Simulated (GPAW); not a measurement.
# Core-hole calculation of the O K edge in Ag2O (Pn-3m), part 3 of 3

What does one-electron theory with a core hole give for the O K edge of Ag2O (Pn-3m)?

GPAW 26.7.0; X-ray absorption from dipole matrix elements to empty bands, plane-wave PAW RPBE.

So far. Step 5 (Spectrum with XCH, O atom 5): Main maxima below 24 eV (height): 1.5 eV (2.70), 3.7 eV (1.08), 6.0 eV (0.95), 10.5 eV (1.40), 19.4 eV (0.90) and 23.8 eV (1.09).  Step 5 (Spectrum with XCH, O atom 5): The total-energy difference is 539.02 eV. One term is added: -8.91 eV, since the hole is spin-paired here and a spin-polarised one costs that much less in the free atom (computed apart). The photon energy is then 530.12 eV. The functional leaves an error of a few eV in such absolute values.

The database entry behind the starting cell is an old determination (1922), so it need not match the best structure at ambient conditions.

## Step 7: Spectrum with XCH, O atom 5

A smaller cell brings the holes closer; here they are 4.7 Å apart.

Changed against the first core-hole run: supercell atoms from 12 to 6.

Contents of xas.py:

```python
import numpy as np
from ase import Atoms
from ase.parallel import parprint, paropen
from gpaw import GPAW, PW, FermiDirac, Mixer, MixerDif, setup_paths
from gpaw.test import gen
setup_paths.insert(0, '.')
gen('O', name='fch1s', xcname='RPBE', corehole=(1, 0, 1), write_xml=True)
from gpaw.mpi import world
world.barrier()

atoms = Atoms('Ag4O2',
    cell=[[4.718, 0, 0],
     [0, 4.718, 0],
     [0, 0, 4.718]],
    scaled_positions=[[0.75, 0.25, 0.75],
     [0.75, 0.75, 0.25],
     [0.25, 0.75, 0.75],
     [0.25, 0.25, 0.25],
     [0.5, 0.5, 0.5],
     [0, 0, 0]],
    pbc=True)
atoms.calc = calc = GPAW(legacy_gpaw=True, mode=PW(500), xc='RPBE', setups={4: 'fch1s'},
    kpts={'size': (5, 5, 5), 'gamma': True}, occupations=FermiDirac(0.1),
    charge=-1, mixer=Mixer(0.1, 5, 50), maxiter=150,
    convergence={'density': 0.0001}, txt='scf.txt')
energy = atoms.get_potential_energy() + calc.get_reference_energy()
ef = calc.get_fermi_level()
out = dict(energy=energy, fermi=ef, forces=atoms.get_forces().tolist())
parprint(f'all-electron energy {energy:.4f} eV, Fermi level {ef:.4f} eV')
ev = np.array([[calc.get_eigenvalues(k, s) for k in range(len(calc.get_ibz_k_points()))] for s in range(calc.get_number_of_spins())])
out['homo'], out['lumo'], out['counts'] = ev[ev < ef].max(), ev[ev > ef].min(), sorted(set((ev < ef).sum((0, 2)).tolist()))
out['filled'] = (ev[:, 0] < ef).sum(1).tolist()

from ase.units import Ha
from gpaw.xas import dipole_matrix_elements
nb = int(calc.get_number_of_electrons() / 2) + 66
top, nb = nb, nb + 8 + nb // 12
nscf = calc.fixed_density(kpts={'size': (7, 7, 7), 'gamma': True}, nbands=nb,
    convergence={'bands': top, 'eigenstates': 1e-5}, maxiter=60, txt='nscf.txt')
cell = atoms.cell.array
ops = [cell.T @ U.T @ np.linalg.inv(cell.T) for U in nscf.wfs.kd.symmetry.op_scc]
E = np.arange(-6, 34, 0.1)
fwhm = np.interp(E, [4, 25], [0.9, 3.5])
Y, X, zero, highest = 0, 0, 1e9, 1e9
for spin in range(nscf.get_number_of_spins()):
    wfs = nscf.wfs
    A = dipole_matrix_elements(wfs.setups[4])
    eps = np.zeros((wfs.kd.nibzkpts, nb))
    d = np.zeros((3, A.shape[1], wfs.kd.nibzkpts, nb), complex)
    for kpt in wfs.kpt_u:
        if kpt.s == spin and 4 in kpt.P_ani:
            eps[kpt.k] = kpt.eps_n * Ha
            d[:, :, kpt.k] = (kpt.weight * wfs.nspins / 2) ** 0.5 * np.inner(A, kpt.P_ani[4])
    world.sum(eps)
    world.sum(d)
    T = np.einsum('amkn,bmkn->abkn', d, d.conj()).real
    T = sum(np.einsum('ai,ijkn,bj->abkn', R, T, R) for R in ops) / len(ops)
    empty = eps > ef
    zero, highest = min(zero, eps[empty].min()), min(highest, eps[:, top - 1].min())
    lines = [(eps, T, empty)] if spin == 0 else lines + [(eps, T, empty)]
for eps, T, empty in lines:
    f = np.einsum('aakn->akn', T).reshape(3, -1)
    x = eps.ravel() - zero
    w = np.interp(x, E, fwhm) / 2.35482
    g = np.exp(-0.5 * ((E[:, None] - x) / w) ** 2) / (w * (2 * np.pi) ** 0.5)
    Y = Y + (f * empty.ravel()) @ g.T
    X = X + (f * ~empty.ravel()) @ g.T
out.update(E=E.round(2).tolist(), xas=Y.tolist(), xes=X.tolist(), zero=zero, valid=highest - zero, nk=len(eps), nb=nb)
for i in range(0, len(E), 10):
    parprint(f'{E[i]:7.2f}', *(f'{v:10.3e}' for v in Y[:, i]))
import json
with paropen('out.json', 'w') as f:
    json.dump(out, f)
```

Command:

```
$ OMP_NUM_THREADS=1 mpirun -n 4 gpaw python xas.py
```

Numbers of over 12 decimals in the logs are rounded to 6 here.

Output:

```text
Input parameters:
  charge: -1
  convergence: {density: 0.0001}
  kpts: {gamma: True,
         size: (5, 5, 5)}
  maxiter: 150
  mixer: {backend: pulay,
          beta: 0.1,
          method: separate,
          nmaxold: 5,
          weight: 50}
  mode: {ecut: 500.0,
         name: pw}
  occupations: {fixmagmom: False,
                name: fermi-dirac,
                width: 0.1}
  setups: {4: fch1s}
  xc: RPBE

[...]
*p    :    -0.060635
*d    :     0.000000
--------------------------------

Diagonalizing with gridspacing h=0.050

state   all-electron     PAW
-------------------------------
2s:      -1.612178    -1.613629
2p:      -1.060635    -1.066899
*d:                   -0.062946
*f:                   -0.013567
-------------------------------
all-electron energy -581990.9890 eV, Fermi level 6.2996 eV
[...]
32.00  3.888e-05  3.888e-05  3.888e-05
  33.00  4.753e-05  4.753e-05  4.753e-05
[key lines of the parts left out:]
Converged after 15 iterations.
Dipole moment: (0.000000, 0.000000, 0.000000) |e|*Ang
Free energy:    -34.982672
Fermi level: 6.29960
```

Wall time 30 s (4 MPI ranks of Intel Xeon Platinum 8559C (Emerald Rapids), shared host); peak memory 0.28 GiB.

| E (eV) | first run | this run |
| --- | --- | --- |
| -2.0 | 0.00 | 0.00 |
| -1.0 | 0.00 | 0.01 |
| 0.0 | 0.57 | 0.78 |
| 1.0 | 2.21 | 2.49 |
| 2.0 | 2.22 | 1.45 |
| 3.0 | 0.78 | 0.75 |
| 4.0 | 1.00 | 0.83 |
| 5.0 | 0.71 | 1.23 |
| 6.0 | 0.95 | 0.94 |
| 7.0 | 0.82 | 0.83 |
| 8.0 | 0.88 | 1.00 |
| 9.0 | 1.16 | 1.18 |
| 10.0 | 1.37 | 1.27 |
| 11.0 | 1.34 | 1.26 |
| 12.0 | 0.96 | 0.86 |
| 13.0 | 0.68 | 0.60 |
| 14.0 | 0.57 | 0.57 |
| 15.0 | 0.58 | 0.68 |
| 16.0 | 0.61 | 0.69 |
| 17.0 | 0.63 | 0.68 |
| 18.0 | 0.75 | 0.80 |
| 19.0 | 0.89 | 0.91 |
| 20.0 | 0.88 | 0.87 |
| 21.0 | 0.83 | 0.84 |
| 22.0 | 0.91 | 0.92 |
| 23.0 | 1.04 | 1.04 |
| 24.0 | 1.09 | 1.06 |
| 25.0 | 1.02 | 0.97 |
| 26.0 | 0.91 | 0.88 |
| 27.0 | 0.84 | 0.84 |
| 28.0 | 0.78 | 0.78 |
| 29.0 | 0.71 | 0.71 |
| 30.0 | 0.64 | 0.65 |
| 31.0 | 0.61 | 0.63 |
| 32.0 | 0.65 | 0.69 |

The scaled spectrum changes by 17 % r.m.s. The highest intensity below 16 eV goes from 1.5 eV (2.70) to 1.3 eV (2.66).

The photon energy of the zero moves by +0.11 eV.

## Step 8: With and without the hole

Both curves are counted from their own zero, so only the shift of weight within the empty states shows.

| E (eV) | no hole | XCH |
| --- | --- | --- |
| -2.0 | 0.00 | 0.00 |
| -1.0 | 0.00 | 0.00 |
| 0.0 | 0.08 | 0.57 |
| 1.0 | 0.69 | 2.21 |
| 2.0 | 1.89 | 2.22 |
| 3.0 | 2.72 | 0.78 |
| 4.0 | 1.30 | 1.00 |
| 5.0 | 1.20 | 0.71 |
| 6.0 | 0.80 | 0.95 |
| 7.0 | 1.02 | 0.82 |
| 8.0 | 0.77 | 0.88 |
| 9.0 | 0.69 | 1.16 |
| 10.0 | 0.94 | 1.37 |
| 11.0 | 1.32 | 1.34 |
| 12.0 | 1.39 | 0.96 |
| 13.0 | 1.09 | 0.68 |
| 14.0 | 0.78 | 0.57 |
| 15.0 | 0.60 | 0.58 |
| 16.0 | 0.56 | 0.61 |
| 17.0 | 0.55 | 0.63 |
| 18.0 | 0.54 | 0.75 |
| 19.0 | 0.60 | 0.89 |
| 20.0 | 0.71 | 0.88 |
| 21.0 | 0.74 | 0.83 |
| 22.0 | 0.70 | 0.91 |
| 23.0 | 0.71 | 1.04 |
| 24.0 | 0.80 | 1.09 |
| 25.0 | 0.87 | 1.02 |
| 26.0 | 0.87 | 0.91 |
| 27.0 | 0.82 | 0.84 |
| 28.0 | 0.76 | 0.78 |
| 29.0 | 0.70 | 0.71 |
| 30.0 | 0.62 | 0.64 |
| 31.0 | 0.54 | 0.61 |
| 32.0 | 0.50 | 0.65 |

With each curve scaled to its own mean, the area from −2 to 6 eV with the hole is 8.0 against 8.4, and the centre of weight from −1 to 20 eV moves by -0.0 eV (first and strongest maxima below 20 eV: 2.9 eV (2.74), 4.8 eV (1.23) and 11.6 eV (1.42) without the hole, 1.5 eV (2.70), 3.7 eV (1.08) and 10.5 eV (1.40) with it); the shape changes all the same, by 53 % r.m.s.

## Step 9: What came out

```json
{
  "absorber and edge": "O K, atom 5 of the ground-state input (counted from 1)",
  "surroundings": "4 Ag at 2.04 Å (tetrahedral, site symmetry -43m)",
  "highest intensity below 16 eV": "1.5 eV above the zero, height 2.70",
  "photon energy of the zero, with the added terms": "530.1 eV (raw 539.0 eV; uncertain by a few eV)"
}
```

In words: The O K edge of atom 5, with 4 Ag at 2.04 Å (tetrahedral, site symmetry -43m), has its highest intensity of the first 16 eV at 1.5 eV above the zero, near 532 eV in photon energy (uncertain by a few eV), 2.7 times the mean level of the first 20 eV (Gaussian full width 0.9 eV up to 4 eV, rising linearly to 3.5 eV at 25 eV). With each curve scaled to its own mean, the area from −2 to 6 eV with the hole is 8.0 against 8.4, and the centre of weight from −1 to 20 eV moves by -0.0 eV (first and strongest maxima below 20 eV: 2.9 eV (2.74), 4.8 eV (1.23) and 11.6 eV (1.42) without the hole, 1.5 eV (2.70), 3.7 eV (1.08) and 10.5 eV (1.40) with it); the shape changes all the same, by 53 % r.m.s. Changing the supercell atoms from 12 to 6 alters the shape by 17 % r.m.s., a modest effect on the whole. The unit cell's mesh shows no gap over 0.35 eV. That is right for a metallic compound; for a small-gap or correlated insulator it would be the fault of the functional or of the assumed magnetic order, and the hole would be screened too well. The structure is a published determination, not relaxed.

[Banner, clock and machine lines of the logs are left out without a mark of their own.]

[Logs are printed without paths, hosts, clocks, repeated set-up lines and the standing remarks that a program may print on its own settings, such as how far it seeks lower states.]

[Hosts, paths, dates, database ids (printed as entryN), source tags and the programs' standing remarks are cut or masked in the printed files.]

[Lists of maxima count a maximum above −3 eV only where it reaches 4 % of the highest in the window and stands out from its surroundings by 2 % of it (1.5 % where it reaches 55 %); shoulders and weaker maxima are passed over, and of the rest the first, up to two pre-edge ones and the few strongest are named.]
